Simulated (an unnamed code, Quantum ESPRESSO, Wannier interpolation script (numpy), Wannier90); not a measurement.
# LiTiTe2: Hall conductivities by two programs, part 2 of 2

Aim: run one cell of LiTiTe2 through two programs and see how far the Hall conductivities agree.

unnamed code, and Quantum ESPRESSO with Wannier90; PBE, plane waves, spinors with spin–orbit coupling; Wannier interpolation.

So far. Step 4 (Interpolation on dense meshes): On the meshes from coarse to fine the spin Hall component z:xy at 300 K reads 66, 48 and 51 (hbar/e) S/cm. The last step changes it by about 5 %. Step 5 (The state with spin–orbit coupling, Quantum ESPRESSO): The run ends ferromagnetic, in the typed pattern.

## Step 8: Wannier90

Level of this step: PBE plane-wave DFT on spinors with spin-orbit coupling, PseudoDojo norm-conserving fully relativistic potentials; Wannier functions (Wannier90).

The subspace is chosen for smoothness across the zone with the frozen states kept; with no localisation steps the functions are the projections of the trial orbitals on that subspace.

The input, w.win:

```
num_wann = 28
num_bands = 44
exclude_bands = 1-30
dis_win_max = 17.98
dis_froz_max = 12.41
dis_num_iter = 100
dis_conv_tol = 1e-7
dis_mix_ratio = 0.8
num_iter = 0
conv_tol = 1e-6
conv_window = 4
num_print_cycles = 50
guiding_centres = true
spinors = true
spn_formatted = true
write_u_matrices = true
begin projections
f=0.000000,0.000000,0.000000:s;d
f=0.333333,0.666667,0.238636:s;p
f=0.666667,0.333333,0.761364:s;p
end projections
begin unit_cell_cart
ang
 4.00214553 0.00000000 0.00000000
 -2.00107277 3.46595970 0.00000000
 0.00000000 0.00000000 6.87854798
end unit_cell_cart
begin atoms_frac
Li 0.00000000 0.00000000 0.50000000
Ti 0.00000000 0.00000000 0.00000000
Te 0.33333333 0.66666667 0.23863635
Te 0.66666667 0.33333333 0.76136365
end atoms_frac
mp_grid = 4 4 3
begin kpoints
 0.0000000000 0.0000000000 0.0000000000
 0.0000000000 0.0000000000 0.3333333333
 0.0000000000 0.0000000000 0.6666666667
 ... (the rest of the uniform mesh)
end kpoints
```

The run is started by

```sh
$ OMP_NUM_THREADS=1 mpirun -n 4 wannier90.x w > wannier90.out
```

The program printed:

```text
[excerpt: banners, tables of k-points and intermediate centres left out]
                                    SYSTEM
                                    ------
                              Lattice Vectors (Ang)
                    a_1     4.002146   0.000000   0.000000
                    a_2    -2.001073   3.465960   0.000000
                    a_3     0.000000   0.000000   6.878548
                   Unit Cell Volume:      95.41423  (Ang^3)
                        Reciprocal-Space Vectors (Ang^-1)
                    b_1     1.569954   0.906413  -0.000000
[...]
 All done: wannier90 exiting
```

Wannier90's subspace iteration was stopped at its cap, which is common practice; the check of the interpolation is the first test of the model.

Read from the output:

- gauge-invariant spread: 48.72 Å²
- diagonal spread: 3.198 Å²
- off-diagonal spread: 20.54 Å²
- total spread: 72.46 Å²

Interpolated by postw90 (geninterp) along a path through the zone, the model misses the run's bands near the Fermi energy by 20 meV r.m.s. (101 meV at most).

## Step 9: Sums over the zone

The same sums are made on Wannier90's model.

A script takes Wannier90's subspace and gauge as they are, with no iterations of its own, and reads the exact spin matrices. Pairs of states closer than 0.02 eV are damped in the spin and orbital sums (the key broadening serves the optics alone). Meshes are rounded to multiples of the Wannier mesh, and the results are averaged over the point group, which imposes its zeros and equalities. Vectors are given as (σ_yz, σ_zx, σ_xy). The axis is that of the majority spin, which the programs print as a positive magnetization (up less down electrons); the magnetic moment of electrons points against their spin, so papers that count along it give the other sign.

The input, berry.in:

```
seed = w
model = wannier90
reduce_mesh = true
fermi_energy = 9.62992
temperature = 300
threads = 4
electrons = 17
moments = 0.000 0.000 0.001  0.000 0.000 0.830  -0.000 0.000 -0.040  -0.000 0.000 -0.040
meshes = 24 24 18  52 52 39  80 80 60
outer_window = -2.99 17.98
frozen_window = -2.99 12.41
broadening = 0.05
plane = -0.0 -0.5 -0.5  0 1 0  0 0 1
plane_points = 61
node_window = 0.2
node_mesh = 14
```

The run is started by

```sh
$ python berry.py berry.in
```

The program printed:

```text
Wannier interpolation of Berry-phase quantities

 bands 44, functions 28, k-points 48 (4 4 3), neighbours 8
 states in the outer window: 38 to 43; frozen: 26 to 27
 subspace: Omega_I = 48.7242 A^2 [...]; least singular value of the projections 3.66e-03; [...]; share on the trial orbitals 0.9325
 total spread 72.4613 A^2
   n      centre (A)                     spread (A^2)
   1   -0.3581    0.2195   -0.0188     9.5815
   2    0.0194    0.0594   -0.6584     6.6319
   3    0.0000    0.0000    0.0020     1.3356
   4   -0.0001    0.0002    0.0012     1.5882
   5   -0.0001    0.0000    0.0000     1.4367
   6   -0.0001    0.0009    0.0043     1.7216
[...]
sums are averaged over 12 operations of the point group (6 with time reversal)
 Fermi level of the model for 17 electrons at 300 K: 9.6302 eV (+0 meV from the typed one)
 model ready after 3 s

 anomalous Hall conductivity at the Fermi level (S/cm)
   mesh            T = 0: yz          zx          xy    |  T: yz          zx          xy       seconds   points summed
   24   24   18          0.0         0.0      -173.8  |         0.0         0.0      -180.6       3.9     10368
   52   52   39          0.0         0.0      -154.0  |         0.0         0.0      -145.7       4.3     11088
   80   80   60          0.0         0.0      -150.6  |         0.0         0.0      -151.7      14.0     37488
 mesh 24 24 18: spin Hall z:xy x:yz y:zx      73.3     -43.3       1.4; orbital   -1528.6     -70.0    2461.6; Nernst   0.000   0.000  -1.579
 mesh 52 52 39: spin Hall z:xy x:yz y:zx      52.8     -46.3      -3.4; orbital   -1527.7     -77.4    2461.3; Nernst   0.000   0.000  -1.441
 mesh 80 80 60: spin Hall z:xy x:yz y:zx      53.8     -46.4      -3.5; orbital   -1526.0     -77.5    2461.8; Nernst   0.000   0.000  -1.442
 largest part removed by the averaging on the shifted mesh 24 24 18 (noise of model and mesh): ahc 1, shc 14, ohc 16

 at the Fermi level, T = 300 K: states below 17.000, density of states 1.437 /eV a cell
 anomalous Nernst conductivity yz zx xy (A/(m K)):     0.000     0.000    -1.442
 plasma energies xx yy zz (eV):    1.245    1.245    0.750
 spin moment of the model (muB):    0.000    0.000    0.967
 orbital moment about the atoms (muB):   0.0000   0.0000  -0.0376
 spin Hall conductivity ((hbar/e) S/cm); rows current, columns field
   x        -8.0        0.0        0.0
             0.0        8.0      -46.4
             0.0        3.5        0.0
   y         0.0        8.0       46.4
             8.0        0.0        0.0
            -3.5        0.0        0.0
   z         0.0       53.8        0.0
           -53.8        0.0        0.0
             0.0        0.0        0.0
 orbital (atom-centred) Hall conductivity ((hbar/e) S/cm); rows current, columns field
   x      -278.4        0.0        0.0
             0.0      278.4      -77.5
             0.0    -2461.8        0.0
   y         0.0      278.4       77.5
           278.4        0.0        0.0
          2461.8        0.0        0.0
   z         0.0    -1526.0        0.0
          1526.0        0.0        0.0
             0.0        0.0        0.0
[...]
curvature map on 61 x 61 points: largest |Omega| x y z (A^2)      330.5      990.4     4506.9

 touching points of neighbouring bands within 0.2 eV: 2 found (1 s; the search isn't exhaustive)
    k (fractional)              lower band  E-EF (eV)  Chern number
   0.0179   0.0109   0.1529       17      -0.068       +1
  -0.0076   0.0230  -0.1621       17      -0.056 line or unresolved

 done after 28 s
```

It took 29 s on 4 threads; peak memory 0.22 GiB.

The model follows the run's bands within 1.5 eV of the Fermi energy to 20 meV r.m.s. and 101 meV at worst, inside the 50 and 400 meV that were set as limits.

On the meshes from coarse to fine the Hall conductivity along the spin axis at 300 K reads -181, -146 and -152 S/cm. The last step changes it by about 4 %.

On the meshes from coarse to fine the spin Hall component z:xy at 300 K reads 73, 53 and 54 (hbar/e) S/cm. The last step changes it by about 2 %.

## Step 10: Side by side

Potentials: norm-conserving in the unnamed code, norm-conserving in Quantum ESPRESSO (PseudoDojo in both, but not the same files for Te). Cutoffs 910 and 966 eV, self-consistent meshes 6×6×3 and 6×6×3, smearing 0.05 and 0.05 eV.

| quantity | unnamed code | Quantum ESPRESSO |
| --- | --- | --- |
| Hall conductivity along the spin axis (S/cm) | -130 | -152 |
| Nernst conductivity along the spin axis (A/(m K)) | -1.41 | -1.44 |
| spin Hall conductivity ((hbar/e) S/cm) | 51 | 54 |
| miss along the path near the Fermi energy, r.m.s. (eV) | 0.01633 | 0.0205 |

The runs together. Anomalous Hall conductivity against shift of the Fermi energy, zero at the neutral filling:

| shift of the Fermi energy (eV) | unnamed code (S/cm) | Quantum ESPRESSO (S/cm) |
| --- | --- | --- |
| -1.50 | 49.6 | 54.3 |
| -1.40 | 55 | 46 |
| -1.35 | 55.1 | 43.1 |
| -1.25 | 48.8 | 35.3 |
| -1.20 | 43.4 | 27.6 |
| -1.10 | 37.4 | 19.3 |
| -1.00 | 38.2 | 30 |
| -0.95 | 42.6 | 40.9 |
| -0.85 | 66 | 76.2 |
| -0.75 | 132 | 152 |
| -0.70 | 160 | 189 |
| -0.60 | 207 | 242 |
| -0.55 | 260 | 269 |
| -0.45 | 446 | 408 |
| -0.35 | 493 | 496 |
| -0.30 | 306 | 385 |
| -0.20 | -363 | -275 |
| -0.10 | -336 | -336 |
| -0.05 | -234 | -255 |
| 0.00 | -130 | -152 |
| 0.05 | -41.8 | -57.7 |
| 0.10 | 6.6 | 1.3 |
| 0.20 | 92.2 | 17.4 |
| 0.30 | 268 | 170 |
| 0.35 | 256 | 187 |
| 0.45 | -16.8 | -116 |
| 0.55 | 5.2 | -57.2 |
| 0.60 | 60.8 | -6.9 |
| 0.70 | 285 | 277 |
| 0.75 | 129 | 150 |
| 0.85 | -38.6 | -7.9 |
| 0.95 | -38.6 | -7.1 |
| 1.00 | -12.4 | 9.9 |
| 1.10 | -9.9 | 116 |
| 1.20 | -249 | -108 |
| 1.25 | -217 | -256 |
| 1.35 | 64.7 | 31.1 |
| 1.40 | 34.5 | 11.9 |
| 1.50 | -189 | -186 |

## Step 11: A check by hand

The volume an atom is 23.85 Å³, and its cube root, d = 2.88 Å, serves as a length scale. One conductance quantum over that length gives (e²/h)/d = 3.874×10⁻⁵ S / 2.88×10⁻⁸ cm = 1345 S/cm. The computed -152 S/cm is -0.11 of that. For a sample with a resistivity of 50 μΩ cm (σ = 2×10⁴ S/cm, a value assumed for the example) the Hall angle would be -152/20000 = -0.76 %.

## Step 12: Outcome

```json
{"Hall conductivity along the spin axis, the unnamed code": "-130 S/cm", "Hall conductivity along the spin axis, Quantum ESPRESSO": "-152 S/cm", "spin Hall conductivity, the unnamed code": "51 (hbar/e) S/cm", "spin Hall conductivity, Quantum ESPRESSO": "54 (hbar/e) S/cm"}
```

What this shows: The Hall conductivities, -130 and -152, differ by 14 % of the larger, which lies inside the last mesh step of the sums (31), so no difference between the programs is shown. The spin Hall conductivities, 51 and 54, differ by 5.6 % of the larger. In doubt for the unnamed code: the Hall value (not converged in the mesh). A shift of the Fermi energy by ±0.1 eV moves the largest component of the unnamed-code model between -336 and 6.6 S/cm, so doping, disorder or another functional can change it much. Over the scan the two curves (xy) lie furthest apart at a shift of 1.15 eV (-127 against 102), which is 45 % of the larger curve's peak. Both models are summed by one script on like meshes, so this tests the states and the Wannier functions, not the sum. The spin operators differ too: projected for the unnamed code, exact for Quantum ESPRESSO. postw90, at 0 K, on coarse meshes and at the typed Fermi energy, gives a Hall vector of (-1, -3, -193) S/cm on 24×24×18; sums at 0 K on such meshes scatter, so these are rough checks. The self-consistent runs give net moments of 0.94 and 0.94 μB a cell. In the results only the spin Hall component with the spin along the moments is given; where spin–orbit splittings are small, it also hangs on the damping of close pairs (0.02 eV here). Only the intrinsic part is computed; wherever there are carriers, scattering adds side-jump and skew parts of either sign. The typed magnetic state was kept; it was not shown to be the lowest, and a real sample may order otherwise. The cell comes from a database of computed structures and need not be a phase that has been made.

[Logs and program files are shortened in this print: banners, set-up blocks, solver, clock and traceback lines can be left out without a mark of their own.]

[Logs are printed without paths, hosts, clocks, repeated set-up lines and the standing remarks that a program may print on its own settings, such as how far it seeks lower states.]

[Hosts, paths, dates, database ids (printed as entryN), source tags and the programs' standing remarks are cut or masked in the printed files.]

[Where a cell is said to come from a database of computed structures, the database is the Materials Project.]

[Lattice constants of own cells that a recipe calls measured were typed without a cited source.]

[This study's Quantum ESPRESSO runs used version 7.5.]
